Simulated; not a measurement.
# Polarisability and absorbance of two-dimensional Te2Pt, part 2 of 2

Wanted: the polarisability per area and the absorbance of a Te2Pt sheet.

DFT, PBE, plane-wave PAW, default files, scalar-relativistic, independent-particle optical response without local fields.

So far. Step 3 (Ground state and bands): There is a gap, 0.76 eV on the path, so no carriers' term is needed. The cell is left with forces up to 0.01 eV/Å after its relaxation.

### Step 4. Spectrum

With the density converged, the vertical transitions are summed over the zone.

This step: DFT, PBE, plane-wave PAW, default files, scalar-relativistic, independent-particle optical response without local fields.

input.yaml reads:

```yaml
crystal:
  lattice:
    - [4.0235176346, 0.0, 0.0]
    - [-2.0117588173, 3.4844684842, 0.0]
    - [0.0, 0.0, 17.78]
  atoms:
    - { symbol: Pt, position: [0.3333333333, 0.6666666667, 0.5] }
    - { symbol: Te, position: [0.0, 0.0, 0.578206291] }
    - { symbol: Te, position: [0.6666666667, 0.3333333333, 0.421793709] }
kpoints:
  mp_grid: { grid: [8, 8, 1] }
scf:
  occupations: { method: fixed }
hamiltonian:
  xc: pbe
  pseudopotentials: { kind: paw }
output:
  optics:
    e_range: [0, 10]
    de: 0.05
    sigma: 0.1
    nscf_kmesh: { grid: [15, 15, 1] }
    bands: { spectra_wanted_up_to: 10 }
```

Run with:

```
> dft run input.yaml --threads 4 --pin off --max-ram 8192MiB --backend cpu --events-out ev --progress --plain --runs-dir out
```

Numbers of over 12 decimals in the logs are rounded to 6 here.

The log of the run:

```text
[...]
Crystal: 3 atoms, lattice volume = 249.272 Å³
Basis set: ecut = 420 eV, 4895 PW (Γ)
Bands: 30, of which v1, the nominal top of the filled ones, is band 25 counted from 1 (24 counted from 0)
Symmetry: 12 space group operations
[...]
k-points: 10 of 64
[...]
SCF iter   1: F=—  HF=-26484.021330 eV  |F-HF|=—  |Δ(HF+E_count)|=         —  Δρ=1.91e-3  dr2=9.06e-3  ethr=1.77e-3  ⟨swp⟩=5.6  Hψ=1133  notcnv=0  defer=29
[...]
SCF iter  10: F=-26484.020564 eV  HF=-26484.020564 eV  |F-HF|=0.00e0  |Δ(HF+E_count)|=  2.91e-11  Δρ=1.83e-8  dr2=6.43e-13  ethr=1.00e-12  ⟨swp⟩=12.2  Hψ=1273  notcnv=0
SCF 1 converged in 10 iterations: F = -26484.020564 eV  dr2 = 6.43e-13
[...]
output.optics: what the bands over the 55 summed would add to eps1, eps2 and the energy-loss function is held between a lower and an upper bound (10 Lanczos steps). eps1, eps2 and their loss function (loss_summed_bands) are given on every row as the summed bands alone make them. Along an axis, on a row where the two bounds hold the loss function to about 1 % of the greater of itself and 0.5 % of |1/eps|, its cell (loss_completed) is given, with the completed eps1 and eps2 that it is formed of (a cell that is left empty reads nan in the table and null in the record). The two bounds hold it so along every axis on all 201 rows up to 10.000 eV. [rest of the remark cut]
SCF converged after 10 iterations
Free energy (F): -26484.020564 eV
[...]
Internal energy: -26484.020564 eV  (E = F + TS)
E sigma→0 (E₀):  -26484.020564 eV
Fermi energy:    0.541232 eV
[...]
--- Band table (eV; the first three rows and the last of 10) ---
  k-point 0: bands = [... 21 lower, -1.3387, -0.0945, 0.5412, 0.5412, 2.8710, 2.8710, 4.3235, 4.6468, ... 1 higher]
  k-point 1: bands = [... 21 lower, -1.6447, 0.0308, 0.1782, 0.3878, 1.9244, 2.6663, 4.7257, 5.0554, ... 1 higher]
  k-point 2: bands = [... 21 lower, -2.1402, -0.7000, -0.1785, 0.1057, 1.3473, 2.5188, 4.4704, 5.3941, ... 1 higher]
  k-point 9: bands = [... 21 lower, -2.4550, -2.0020, -1.0934, -0.9995, 1.5161, 1.8664, 4.8906, 6.8352, ... 1 higher]
```

The job ended after 20 s (4 threads of Intel Xeon 6975P-C (Granite Rapids), shared host; peak memory 1.2 GiB).

This step gave:

* static polarisability along x: 12.66 Å
* onset (0.5 % absorbance, or the direct gap if higher): 1.040 eV
* strongest absorbance peak: 5.177 eV
* peak absorbance: 20.48 %
* least direct gap on the mesh: 1.040 eV
* bands summed: 55
* spectra valid up to: 14.60 eV
* program's estimate of the k-sum error in Im epsilon: 0.14 %
* electrons in the f-sum: 21.64

The absorbance of the free sheet, E ∥ x or y has structure finer than the step of the table below, so its rows give means over 0.5 eV, whole bins alone (the curve runs from 0 to 10 eV). Peaks (eV: height): 1.40: 18.6, 2.30: 13.7, 3.45: 12.6, 4.70: 17.2, 5.20: 20.4.

The absorbance of the free sheet, E ∥ x or y by photon energy; means over each step:

photon energy (eV), absorbance of the free sheet, E ∥ x or y (%) and a bar:
```
      0.5        0.0 
      1.0        5.3 #########
      1.5       15.6 ############################
      2.0       11.2 ####################
      2.5       12.5 ######################
      3.0        8.7 ################
      3.5        9.1 ################
      4.0        5.0 #########
      4.5       10.9 ###################
      5.0       16.9 ##############################
      5.5       15.0 ###########################
      6.0       11.7 #####################
      6.5        6.7 ############
      7.0        5.9 ##########
      7.5        4.8 #########
      8.0        5.4 ##########
      8.5        7.8 ##############
      9.0        7.9 ##############
      9.5        9.0 ################
```

Im polarisability per area, E ∥ x or y against photon energy; read off at these points:

| photon energy (eV) | Im polarisability per area, E ∥ x or y (Å) |
| --- | --- |
| 0.750 | 7.0e-4 |
| 1.000 | 6.21 |
| 1.250 | 21.4 |
| 1.350 | 26.8 |
| 1.500 | 20.0 |
| 1.750 | 12.9 |
| 2.000 | 9.03 |
| 2.250 | 10.7 |
| 2.300 | 10.9 |
| 2.500 | 8.42 |
| 2.750 | 7.61 |
| 3.000 | 4.50 |
| 3.250 | 4.87 |
| 3.400 | 6.63 |
| 3.500 | 5.64 |
| 3.750 | 2.25 |
| 4.000 | 2.00 |
| 4.250 | 1.99 |
| 4.500 | 3.71 |
| 4.750 | 6.50 |
| 5.000 | 5.96 |
| 5.150 | 7.90 |
| 5.250 | 7.20 |
| 5.500 | 5.13 |
| 5.750 | 3.97 |
| 6.000 | 3.67 |
| 6.250 | 2.32 |
| 6.500 | 1.71 |
| 6.750 | 1.33 |
| 7.000 | 1.54 |
| 7.250 | 1.16 |
| 7.500 | 1.09 |
| 7.750 | 0.945 |
| 8.000 | 1.19 |
| 8.250 | 1.40 |
| 8.500 | 1.60 |
| 8.750 | 1.66 |
| 9.000 | 1.46 |
| 9.250 | 1.47 |
| 9.500 | 1.65 |
| 9.750 | 1.76 |
| 10.000 | 2.03 |

Table of Re polarisability per area, E ∥ x or y by photon energy:

| photon energy (eV) | Re polarisability per area, E ∥ x or y (Å) |
| --- | --- |
| 0.00 | 12.7 |
| 0.25 | 13.0 |
| 0.50 | 14.1 |
| 0.75 | 16.8 |
| 1.00 | 26.8 |
| 1.25 | 19.8 |
| 1.50 | 0.942 |
| 1.75 | -0.190 |
| 2.00 | -0.180 |
| 2.25 | 1.70 |
| 2.50 | -1.28 |
| 2.75 | -2.82 |
| 3.00 | -1.28 |
| 3.25 | 0.242 |
| 3.50 | -2.92 |
| 3.75 | -0.837 |
| 4.00 | -0.0745 |
| 4.25 | 2.06 |
| 4.50 | 3.62 |
| 4.75 | 0.720 |
| 5.00 | 1.39 |
| 5.25 | -1.99 |
| 5.50 | -2.91 |
| 5.75 | -2.09 |
| 6.00 | -2.93 |
| 6.25 | -2.85 |
| 6.50 | -2.49 |
| 6.75 | -1.78 |
| 7.00 | -1.33 |
| 7.25 | -1.44 |
| 7.50 | -0.984 |
| 7.75 | -0.749 |
| 8.00 | -0.392 |
| 8.25 | -0.155 |
| 8.50 | -0.430 |
| 8.75 | -0.362 |
| 9.00 | -0.648 |
| 9.25 | -0.273 |
| 9.50 | -0.366 |
| 9.75 | -0.432 |
| 10.00 | -0.721 |

### Step 5. Static response with local fields

A static field by perturbation theory: the induced potential is included, and the Born charges come with it.

This step: DFT, PBE, plane-wave PAW, default files, scalar-relativistic, static field response by perturbation theory with local fields.

input.yaml, the sections that differ from step 4:

```yaml
crystal:
  lattice:
    - [4.0235176346, 0.0, 0.0]
    - [-2.0117588173, 3.4844684842, 0.0]
    - [0.0, 0.0, 17.78]
  atoms:
    - { symbol: Pt, position: [0.3333333333, 0.6666666667, 0.5] }
    - { symbol: Te, position: [0.0, 0.0, 0.578206291] }
    - { symbol: Te, position: [0.6666666667, 0.3333333333, 0.421793709] }
  periodic: [true, true, false]
dielectric: {}
# kpoints, scf, hamiltonian: as in step 4
# output: removed
```

The log of the run:

```text
[...]
Warning: crystal.symmetry: narrowed to the stabiliser of the run's FFT grids — unitary ops 12 → 6. A dielectric: run reduces its k-points by its symmetry operations and, unless it solves one direction alone, fills in the field directions that it does not solve by them, which is exact only for operations that map its FFT grids onto themselves: under any other, a row that it fills in would bear another direction's share of the grids' error, or an atom's Born charges a like atom's. Excluded: 6 operations. The run can therefore solve more perturbations, solve them on more k-points, or both, and cost more. [rest of the remark cut]
[...]
Crystal: 3 atoms, lattice volume = 411.650 Å³
Basis set: ecut = 420 eV, 8103 PW (Γ), exchange–correlation on 54×54×400 points (8 copies of the dense FFT grid, shifted against one another)
Bands: 30, of which v1, the nominal top of the filled ones, is band 25 counted from 1 (24 counted from 0)
Symmetry: 12 space group operations
k-points: 21 of 64 (irreducible under 2 space group operations, time reversal used)
[...]
SCF iter   1: F=—  HF=-26484.023742 eV  |F-HF|=—  |Δ(HF+E_count)|=         —  Δρ=1.44e-3  dr2=8.21e-3  ethr=1.77e-3  ⟨swp⟩=7.6  Hψ=3036  notcnv=0  defer=62
[...]
SCF iter   9: F=-26484.020544 eV  HF=-26484.020544 eV  |F-HF|=2.95e-10  |Δ(HF+E_count)|=   1.08e-9  Δρ=5.34e-8  dr2=8.27e-12  ethr=1.00e-12  ⟨swp⟩=20.8  Hψ=4102  notcnv=0
SCF 1 converged in 9 iterations: F = -26484.020544 eV  dr2 = 8.27e-12
[...]
DFPT response loops at Γ: preconditioner auto → none (the input reference at scf.mixing.eps_inf says where Resta's filter doesn't serve); β = 0.50; Broyden in place of MSR1
── the response to a field inside a basis, on 14×14×1 k-points: an SCF that follows is theirs, and a resumed run solves both again ──
Bands: 26, of which v1, the nominal top of the filled ones, is band 25 counted from 1 (24 counted from 0)
k-points: 56 of 196 (irreducible under 2 space group operations, time reversal used)
[...]
Eigensolver: Dense (56 Hₖ)
SCF iter   1: F=—  HF=-26484.002548 eV  |F-HF|=—  |Δ(HF+E_count)|=         —  Δρ=1.02e-4  dr2=2.49e-5  ethr=1.00e-1
[...]
SCF iter   4: F=-26484.002547 eV  HF=-26484.002547 eV  |F-HF|=1.52e-7  |Δ(HF+E_count)|=   2.37e-7  Δρ=3.49e-6  dr2=8.22e-8  ethr=8.10e-9
SCF 1 converged in 4 iterations: F = -26484.002547 eV  dr2 = 8.22e-8
[...]
SCF converged after 9 iterations
Free energy (F): -26484.020544 eV
[...]
Internal energy: -26484.020544 eV  (E = F + TS)
E sigma→0 (E₀):  -26484.020544 eV
Fermi energy:    -4.770988 eV
[...]
--- Band table (eV; the first three rows and the last of 21) ---
  k-point 0: bands = [... 21 lower, -6.6510, -5.4067, -4.7710, -4.7710, -2.4412, -2.4412, -0.9706 (-0.9711°), -0.6833, ... 1 higher]
  k-point 1: bands = [... 21 lower, -6.9569, -5.2814, -5.1340, -4.9244, -3.3878, -2.6459, -0.5536 (-0.5549°), -0.3148, ... 1 higher]
  k-point 2: bands = [... 21 lower, -7.4524, -6.0123, -5.4907, -5.2066, -3.9650, -2.7934, -0.8419 (-0.8418°), 0.1067, ... 1 higher]
  k-point 20: bands = [... 21 lower, -7.6484, -7.0329, -6.6863, -5.7406, -3.9792, -3.1908, -0.2941, 0.6511, ... 1 higher]
  ° read free of the cell's end (the report's vacuum.weakly_bound_levels)
--- Dielectric response (ions clamped): 3 representative field directions + reference, inside a basis on a mesh of 196 k-points (Σ response iterations 15) ---
  ε∞ (high-frequency dielectric tensor):
        6.033204    -0.000000     0.000000
       -0.000000     6.033204    -0.000000
        0.000000    -0.000000     1.188216
  α∞ (the layer's polarisability for a field applied outside it; Å, Gaussian; ε∞ is over the cell's 29.362 Å):
       11.760363    -0.000000     0.000000
       -0.000000    11.760363    -0.000000
        0.000000    -0.000000     0.439778
  Born effective charges Z* (e; rows j = field, columns β = displacement):
    site 0:
         1.47890   -0.00000    0.00000
        -0.00000    1.47890   -0.00000
         0.00000   -0.00000   -0.05218
    site 1:
        -0.73945    0.00000   -0.00000
         0.00000   -0.73945    0.00000
        -0.00000    0.00000    0.02609
    site 2:
        -0.73945    0.00000   -0.00000
         0.00000   -0.73945    0.00000
        -0.00000    0.00000    0.02609
  Z* charge neutrality: 3.039e-3 e pre-enforcement
  solved inside a basis spanned on kpoints, on 14×14×1 k-points, its susceptibility summed on 16×16×2: ε∞ is read to err by 2.3e-2, Z* by 2.2e-2 e (field_mesh: kpoints solves on kpoints); Z* is corrected for what the basis lacks
```

Elapsed: 71 s, on 4 threads; peak memory 1.8 GiB.

Read-outs, printed or worked out from the files:

| Item | Value |
| --- | --- |
| static polarisability along x | 11.76 Å |

Polarisability per area with local fields (Å):

```
11.76  0.00  0.00
 0.00 11.76  0.00
 0.00  0.00  0.44
```

Diagonal elements. Born, by row:

| atom | Z*xx (e) | Z*yy (e) | Z*zz (e) |
| --- | --- | --- | --- |
| Pt1 | 1.479 | 1.479 | -0.052 |
| Te2 | -0.739 | -0.739 | 0.026 |
| Te3 | -0.739 | -0.739 | 0.026 |

The principal values of the polarisability per area with local fields are 0.44, 11.76 and 11.76 Å.

### Step 6. Results

| Item | Value |
| --- | --- |
| gap on the path | 0.758 eV |
| least direct gap on the path | 1.04 eV |
| static polarisability along x | 12.7 Å |
| onset (0.5 % absorbance, or the direct gap if higher) | 1.04 eV |
| strongest absorbance peak | 5.18 eV |
| peak absorbance | 20.5 % |
| static polarisability along x (static response with local fields) | 11.8 Å |

**Reading.** At this level (PBE, independent particles) the Te2Pt sheet has a static in-plane polarisability of 12.66 Å (11.76 Å with local fields) and absorbs 13.3 % of green light at normal incidence. The gap is indirect (0.76 eV), so absorption without phonons can begin only at the direct gap of 1.04 eV. Lines 0.1 eV wide carry a tail of absorption under the direct gap, past the threshold already at 0.91 eV. In the base run the highest peak of the absorbance is 20.5 % of normally incident light, at 5.18 eV (E ∥ x, up to 10 eV). With local fields and the functional's kernel the static response is 11.8 against 12.7 for independent particles (-7 %). In the base spectrum excitons and phonon-assisted transitions are missing, and so are local fields; PBE gaps are as a rule too small, which pulls the onset down and the polarisability up. In the base run ε includes the program's bounded estimate of what the bands above those summed add. Spin-orbit coupling is left out although heavy atoms are present. In the base run the cell is 17.8 Å high, and the in-plane polarisability is (ε − 1) times that height over 4π; a run in another cell uses its own height.

[Logs are printed without paths, hosts, clocks, repeated set-up lines and the standing remarks that a program may print on its own settings, such as how far it seeks lower states.]

[Hosts, paths, dates, database ids (printed as entryN), source tags and the programs' standing remarks are cut or masked in the printed files.]
